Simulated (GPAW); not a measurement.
# ZnS: converging an optical spectrum

Aim: the k-mesh of the sum at mesh points that the static response and the spectrum of ZnS need.

Main program and level: GPAW 26.7.0; DFT, PBE, plane-wave PAW (GPAW data sets), scalar-relativistic, RPA, optical limit.

The database entry behind the starting cell differs from later determinations by our own check (about 0.1 % short), so it need not match the best structure at ambient conditions.

## 1. The structure

Symmetry: F-43m, No. 216, cubic system. The conventional cell has a = 5.404 Å, b = 5.404 Å, c = 5.404 Å, α = 90.00°, β = 90.00°, γ = 90.00°. Zn has 4 S at 2.34 Å nearest. Nearest to S lie 4 Zn at 2.34 Å. Farther neighbours and most contacts between anions are not listed.

As a file:

```cif
data_structure
_symmetry_space_group_name_H-M 'F-43m'
_symmetry_Int_Tables_number 216
_cell_length_a 5.4040
_cell_length_b 5.4040
_cell_length_c 5.4040
_cell_angle_alpha 90.000
_cell_angle_beta 90.000
_cell_angle_gamma 90.000
_cell_volume 157.81
loop_
_atom_site_label
_atom_site_type_symbol
_atom_site_symmetry_multiplicity
_atom_site_Wyckoff_symbol
_atom_site_fract_x
_atom_site_fract_y
_atom_site_fract_z
_atom_site_occupancy
Zn1 Zn 4 c 0.25000 0.25000 0.25000 1
S1 S 4 a 0.00000 0.00000 0.00000 1
```

## 2. Ground state

The self-consistent density comes first; it also tells whether there is a gap, which decides the occupations and the need for a Drude term.

File gs.py:

```python
from ase import Atoms
from ase.dft.bandgap import bandgap
from gpaw import GPAW, PW, FermiDirac

atoms = Atoms(['Zn', 'S'],
              cell=[[0.000000000000, 2.702000000000, 2.702000000000],
                    [2.702000000000, 0.000000000000, 2.702000000000],
                    [2.702000000000, 2.702000000000, 0.000000000000]],
              scaled_positions=[[0.750000000000, 0.750000000000, 0.750000000000],
                                [0.000000000000, 0.000000000000, 0.000000000000]],
              pbc=[True, True, True])
atoms.calc = GPAW(mode=PW(550), xc='PBE', kpts={'size': (8, 8, 8), 'gamma': True},
                  occupations=FermiDirac(0.05), maxiter=150, txt='gs.txt')
print('energy (eV)', atoms.get_potential_energy())
print('Fermi level (eV)', atoms.calc.get_fermi_level())
print('valence electrons', atoms.calc.get_number_of_electrons())
print('gap (eV)', bandgap(atoms.calc, output=None)[0])
print('direct gap (eV)', bandgap(atoms.calc, direct=True, output=None)[0])
atoms.calc.write('gs.gpw')
```

Launch:

```
OMP_NUM_THREADS=1 python gs.py
```

Numbers of over 12 decimals in the logs are rounded to 6 here.

What it wrote:

```text
__  _  _
 | _ |_)|_||  |
 |__||  | ||/\| - 26.7.0

Versions:
  Python: 3.12.14
  ASE:    3.29.0
  Numpy:  2.5.5
  Scipy:  1.18.1
  Libxc:  7.0.0

Input parameters:
  mode=PW(ecut=550.0),
  kpts=MonkhorstPack(size=(8, 8, 8), gamma=True),
  maxiter=150,
  occupations=Occupations(name='fermi-dirac', width=0.05, fixmagmom=False),
  xc=XC(name='PBE')

Diagonalizing LCAO Hamiltonian
Converting LCAO to pw mode

[...]
|          1 |        -2.562 |     2.000 |
|          2 |        -2.562 |     2.000 |
[...]
|         11 |        10.122 |     0.000 |
|         12 |        10.122 |     0.000 |

Gap: 2.105 eV
Transition (v -> c):
  (s=0, k=0, n=8, [0.00, 0.00, 0.00]) -> (s=0, k=0, n=9, [0.00, 0.00, 0.00])
No difference between direct/indirect transitions

--- standard output ---
energy (eV) -6.920834
Fermi level (eV) 4.697028
valence electrons 18.0
gap (eV) 2.104846
direct gap (eV) 2.104846
[key lines of the parts left out:]
Converged in 9 steps
Free energy:      -6.920834
dipole moment: (-14.584137, -14.584137, -14.584137)  # |e|*Ang
```

Wall time 10 s (1 thread of Arm Neoverse V1, shared host); peak memory 0.14 GiB.

There is a gap, 2.10 eV on this mesh (points off the mesh can give less), so no carriers' term is needed.

## 3. Bands for the response

At the fixed density, many empty bands are solved on the mesh of the response, since the spectrum sums over them.

File nscf.py:

```python
from ase.dft.bandgap import bandgap
from gpaw import GPAW, FermiDirac

calc = GPAW('gs.gpw').fixed_density(kpts={'size': (13, 13, 13), 'gamma': True}, nbands=39, convergence={'bands': 33},
                                    occupations=FermiDirac(0.001), txt='nscf.txt')
print('gap (eV)', bandgap(calc, output=None)[0])
print('direct gap (eV)', bandgap(calc, direct=True, output=None)[0])
print('top band over the Fermi level (eV)', min(calc.get_eigenvalues(kpt=k)[32] for k in range(len(calc.get_ibz_k_points()))) - calc.get_fermi_level())
calc.write('full.gpw', mode='all')
```

Launch:

```
OMP_NUM_THREADS=1 python nscf.py
```

What it wrote:

```text
Diagonalizing LCAO Hamiltonian
Converting LCAO to pw mode
convergence criteria:
- Maximum integral of absolute [eigenst]ate change: 4e-08 eV^2 / valence electron
maximum number of iterations: 150

SCF iterations
|iter     |      energy | eigst |  dens |
|iter:   1||             | +3.63 |       |
|iter:   2||             | +2.45 |       |
|iter:   3||             | +1.62 |       |
[...]
|iter:  24||             | -6.90 |       |
|iter:  25||             | -7.25 |       |
|iter:  26||             | -7.64c|       |
SCF steps: 26
  __  _  _
 | _ |_)|_||  |
 |__||  | ||/\| - 26.7.0

Versions:
  Python: 3.12.14
  ASE:    3.29.0
  Numpy:  2.5.5
  Scipy:  1.18.1
  Libxc:  7.0.0

Input parameters:
  mode=PW(ecut=550.0),
  convergence={'bands': 33},
  gpts=array([21, 21, 21]),
  kpts=MonkhorstPack(size=(13, 13, 13), gamma=True),
  maxiter=150,
  nbands=39,
  occupations=Occupations(name='fermi-dirac', width=0.001, fixmagmom=False),
  parallel={},
  xc=XC(name='PBE')

--- standard output ---
gap (eV) 2.104846
direct gap (eV) 2.104846
top band over the Fermi level (eV) 32.474570
```

It took 3.1 min on 1 thread; peak memory 0.22 GiB.

## 4. Dielectric function, RPA

Transitions between filled and empty bands, summed over the zone, give the optical response, so mesh, band count and broadening shape it.

The induced potential is part of this response.

File df.py:

```python
from gpaw.response.df import DielectricFunction

df = DielectricFunction('full.gpw', frequencies={'type': 'nonlinear', 'domega0': 0.03, 'omega2': 8},
                        ecut=70,
                        eta=0.12,
                        nbands=33,
                        txt='df.txt')
for direction in ['x']:
    df.get_dielectric_function(xc='RPA', direction=direction, filename=f'df_{direction}.csv')
```

Launch:

```
OMP_NUM_THREADS=1 python df.py
```

What it wrote:

```text
Using integrator: PointIntegrator
NonLinearFrequencyDescriptor(from 0.000 to 54.352 eV, 476 points)
Nonperiodic BCs:  [False False False]
Using integrator: PointIntegrator
NonLinearFrequencyDescriptor(from 0.000 to 54.352 eV, 476 points)
Nonperiodic BCs:  [False False False]

Calculating chi0 body with:
    Ground state adapter containing:
    Number of spins: 1
    Number of kpoints: 2197
    Number of irreducible kpoints: 84
    Number of completely occupied states: 9
    Number of partially occupied states: 9

    Linear response parametrization:
    q_c: [0.0, 0.0, 0.0]
[...]
Calculating chi0 optical extensions with:
    Ground state adapter containing:
    Number of spins: 1
    Number of kpoints: 2197
    Number of irreducible kpoints: 84
    Number of completely occupied states: 9
    Number of partially occupied states: 9

    Linear response parametrization:
    Number of frequency points: 476
    Planewave cutoff: 70.0
    Number of bands: 33
    Number of planewaves: 59
    Broadening (eta): 0.12
Integrating chi0 head and wings.

Symmetries of q_c:
    Direct symmetries (Uq -> q): 24
    Indirect symmetries (TUq -> q): 24
In total 48 allowed symmetries.

84 groups of equivalent kpoints. 96.176604% reduction.

Integral kind: spectral function wings
```

Run time: 13 s. Hardware: 1 thread; peak memory 0.3 GiB.

Values under the direct gap are tails of Lorentzian lines. The Im ε, E ∥ x by photon energy; read off at these points:

| photon energy (eV) | Im ε, E ∥ x |
| --- | --- |
| 0.00 | 0 |
| 0.50 | 0.0201 |
| 1.00 | 0.0451 |
| 1.50 | 0.0880 |
| 2.00 | 0.339 |
| 2.50 | 1.03 |
| 3.00 | 1.30 |
| 3.50 | 2.18 |
| 4.00 | 3.06 |
| 4.50 | 5.69 |
| 4.61 | 6.38 |
| 5.00 | 4.82 |
| 5.50 | 5.30 |
| 5.92 | 12.3 |
| 6.00 | 11.7 |
| 6.33 | 10.8 |
| 6.50 | 8.07 |
| 7.00 | 4.75 |
| 7.50 | 6.06 |
| 7.61 | 6.27 |
| 8.00 | 5.65 |
| 8.50 | 5.07 |
| 9.00 | 3.66 |
| 9.50 | 2.95 |
| 10.00 | 2.37 |
| 10.50 | 2.39 |
| 11.00 | 2.13 |
| 11.50 | 1.77 |
| 12.00 | 1.53 |
| 12.50 | 1.65 |
| 13.00 | 1.31 |
| 13.50 | 1.18 |

## 5. K-mesh of the sum at mesh points

A plain sum over mesh points converges slowly, because sharp features of the joint density of states are sampled at few places.

df.py is that of step 4.

Each run of this series follows a band step on its own mesh, and only the first axis is run.

| k-mesh of the sum at mesh points | electronic dielectric constant ε∞, mean over x, y and z (by symmetry where fewer were run) | against the last (%) | curve against the last (%) | time | memory (GiB) |
| --- | --- | --- | --- | --- | --- |
| 5×5×5 | 6.432 | +15.42 | 47.1 | 27 s | 0.29 |
| 6×6×6 | 5.972 | +7.17 | 31.1 | 41 s | 0.29 |
| 8×8×8 | 5.666 | +1.67 | 22.0 | 69 s | 0.29 |
| 9×9×9 | 5.62 | +0.86 | 14.8 | 83 s | 0.29 |
| 11×11×11 | 5.585 | +0.22 | 12.3 | 2.2 min | 0.29 |
| 13×13×13 | 5.576 | +0.06 | 7.9 | 3.3 min | 0.3 |
| 15×15×15 | 5.574 | +0.02 | 8.5 | 5 min | 0.3 |
| 18×18×18 | 5.573 | +0.00 | 0.0 | 7.6 min | 0.31 |

The curve's departure is the area between Im ε of a run and of the last, over the area under the last, as far as both reach. Times are for 1 thread of Arm Neoverse V1, shared host, the bands' step included.

The Im ε has structure finer than the step of the table below, so its rows give means over 0.5 eV, whole bins alone (the curve runs from 0 to 14.0 eV). Peaks (eV: height): 5×5×5 2.10: 5.53, 3.72: 10.7, 4.16: 10.9, 5.12: 7.74, 5.82: 25.0, 7.79: 7.90; 11×11×11 4.02: 4.85, 4.70: 6.79, 5.97: 10.5, 6.44: 10.4, 8.03: 6.67; 18×18×18 5.97: 12.1.

The runs together. The Im ε by photon energy; means over each step:

| photon energy (eV) | 5×5×5 | 11×11×11 | 18×18×18 |
| --- | --- | --- | --- |
| 0.5 | 0.0397 | 0.0206 | 0.0201 |
| 1.0 | 0.103 | 0.0469 | 0.0450 |
| 1.5 | 0.318 | 0.0979 | 0.0878 |
| 2.0 | 2.96 | 0.415 | 0.275 |
| 2.5 | 0.941 | 0.844 | 0.890 |
| 3.0 | 0.636 | 1.30 | 1.36 |
| 3.5 | 4.49 | 1.91 | 1.96 |
| 4.0 | 7.60 | 3.85 | 3.51 |
| 4.5 | 2.76 | 5.19 | 5.45 |
| 5.0 | 4.64 | 5.07 | 5.15 |
| 5.5 | 9.01 | 6.69 | 6.08 |
| 6.0 | 14.9 | 9.49 | 11.1 |
| 6.5 | 3.90 | 9.14 | 7.47 |
| 7.0 | 2.58 | 4.76 | 5.34 |
| 7.5 | 5.89 | 5.42 | 5.62 |
| 8.0 | 4.91 | 5.90 | 5.78 |
| 8.5 | 4.64 | 4.69 | 4.72 |
| 9.0 | 3.73 | 3.73 | 3.65 |
| 9.5 | 3.83 | 3.14 | 3.12 |
| 10.0 | 3.66 | 2.30 | 2.30 |
| 10.5 | 2.94 | 2.42 | 2.43 |
| 11.0 | 2.03 | 2.20 | 2.17 |
| 11.5 | 1.50 | 1.74 | 1.77 |
| 12.0 | 1.27 | 1.62 | 1.62 |
| 12.5 | 0.907 | 1.54 | 1.55 |
| 13.0 | 1.48 | 1.37 | 1.31 |
| 13.5 | 1.51 | 1.06 | 1.17 |

From 9×9×9 on, the result stays within 1 % of the last run, at 18 % of its time. The curve still moves by 9 % between the last two runs.

## 6. Outcome

* k-mesh of the sum at mesh points: 9×9×9 (5.620, 83 s)

**Reading.** Settings that hold the static response within 1 %: k-mesh of the sum at mesh points: 9×9×9. The cheapest run is off by 15.4 %. The other settings weren't varied here. Convergence concerns the numerics only. Excitons and phonon-assisted transitions are missing; PBE gaps are as a rule too small, which pulls the onset down and ε∞ up. The sum runs over mesh points, so small or evenly spaced maxima can still be ripples of the mesh. In this version of GPAW the matrix elements of the optical limit are incomplete, which can lower ε − 1 by up to a tenth where first-row anions or d states rule, and shift it by more in d metals.

[Machine, clock and banner lines and Python warnings are left out of the logs.]

[Logs are printed without paths, hosts, clocks, repeated set-up lines and the standing remarks that a program may print on its own settings, such as how far it seeks lower states.]

[Hosts, paths, dates, database ids (printed as entryN), source tags and the programs' standing remarks are cut or masked in the printed files.]
